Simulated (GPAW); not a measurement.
Consider Te on a Se site in CdIn2Se4.

```xyz
14
Lattice="-2.9196 2.9196 5.9944 2.9196 -2.9196 5.9944 5.8393 5.8393 0.0000" Properties=species:S:1:pos:R:3 pbc="T T T"
In    0.0121    2.9207    8.9838
In    5.8046    2.8838    8.9543
In    2.9700    0.0478    8.9482
In    2.9193    5.8280    8.9829
Cd    0.0518   -0.0426    6.0319
Cd    2.9311    2.9105   11.9560
Te   -1.6938    1.7115    4.7181
Se    4.2179    1.6234    4.6132
Se    1.6413    1.6511    7.3559
Se    4.5343    4.5223    1.3756
Se    7.4706    4.2079    4.5952
Se    1.6505    4.2018    4.6178
Se    1.3190    1.3070    1.3745
Se    4.1992    4.2056    7.3567
```

Absorber: atom 7, with 2 In at 2.78 Å and 1 Cd at 2.80 Å (pyramidal; the defect atom itself). Method: GPAW, PBE, excited-electron core hole (neutral cell), 14-atom cell with 7.3 Å between holes, 2×2×2 k points, dipole transitions, Gaussian full width 9.89 eV.

What does the Te K edge look like?

Main maxima up to 22 eV above the zero (height): 7.4 eV (1.07). A K edge sees empty p states on the absorber. 

The Te K spectrum (energy from the bottom of the conduction band, which holds the excited electron; intensity scaled to a mean of 1 over the first 20 eV):

```csv
E (eV),isotropic,ε ∥ x,ε ∥ z
-2.00,0.38,0.36,0.41
-1.25,0.46,0.44,0.49
-0.50,0.55,0.53,0.58
0.25,0.63,0.61,0.67
1.00,0.72,0.70,0.76
1.75,0.80,0.78,0.84
2.50,0.87,0.85,0.91
3.25,0.93,0.92,0.97
4.00,0.98,0.97,1.01
4.75,1.02,1.01,1.04
5.50,1.05,1.04,1.06
6.25,1.06,1.05,1.07
7.00,1.07,1.06,1.07
7.75,1.07,1.07,1.07
8.50,1.06,1.07,1.06
9.25,1.06,1.06,1.05
10.00,1.05,1.05,1.04
10.75,1.04,1.05,1.04
11.50,1.04,1.04,1.03
12.25,1.03,1.03,1.03
13.00,1.03,1.03,1.03
13.75,1.03,1.03,1.03
14.50,1.03,1.03,1.03
15.25,1.03,1.03,1.04
16.00,1.04,1.03,1.04
16.75,1.04,1.04,1.05
17.50,1.05,1.04,1.05
18.25,1.05,1.05,1.06
19.00,1.06,1.06,1.06
19.75,1.06,1.06,1.07
20.50,1.07,1.07,1.07
21.25,1.08,1.08,1.07
22.00,1.08,1.08,1.08
22.75,1.08,1.09,1.08
23.50,1.09,1.09,1.08
24.25,1.08,1.09,1.08
25.00,1.08,1.08,1.08
25.75,1.07,1.07,1.07
26.50,1.06,1.05,1.06
27.25,1.03,1.03,1.04
```

The script folds with a Gaussian, whereas the core hole's own line is a Lorentzian, so the onset is too steep and the first peak too high. In so small a cell the defects form an ordered array, and no site is far from one.

Measured cost of the runs behind these results (GPAW, PBE, Cd2In4TeSe7, 14 atoms, k-mesh 2×2×2, cutoff 400 eV), all on 4 MPI ranks of Arm Neoverse V1, shared host:

| run | spectrum's k-mesh | empty bands | core hole | wall time |
| --- | --- | --- | --- | --- |
| SCF | – | – | – | 45 s |
| core-level spectrum | 2×2×2 | 191 | XCH | 2.5 min |

[Banner, clock and machine lines of the logs are left out without a mark of their own.]

[Logs are printed without paths, hosts, clocks, repeated set-up lines and the standing remarks that a program may print on its own settings, such as how far it seeks lower states.]

[Hosts, paths, dates, database ids (printed as entryN), source tags and the programs' standing remarks are cut or masked in the printed files.]

[Lists of maxima count a maximum above −3 eV only where it reaches 4 % of the highest in the window and stands out from its surroundings by 2 % of it (1.5 % where it reaches 55 %); shoulders and weaker maxima are passed over, and of the rest the first, up to two pre-edge ones and the few strongest are named.]
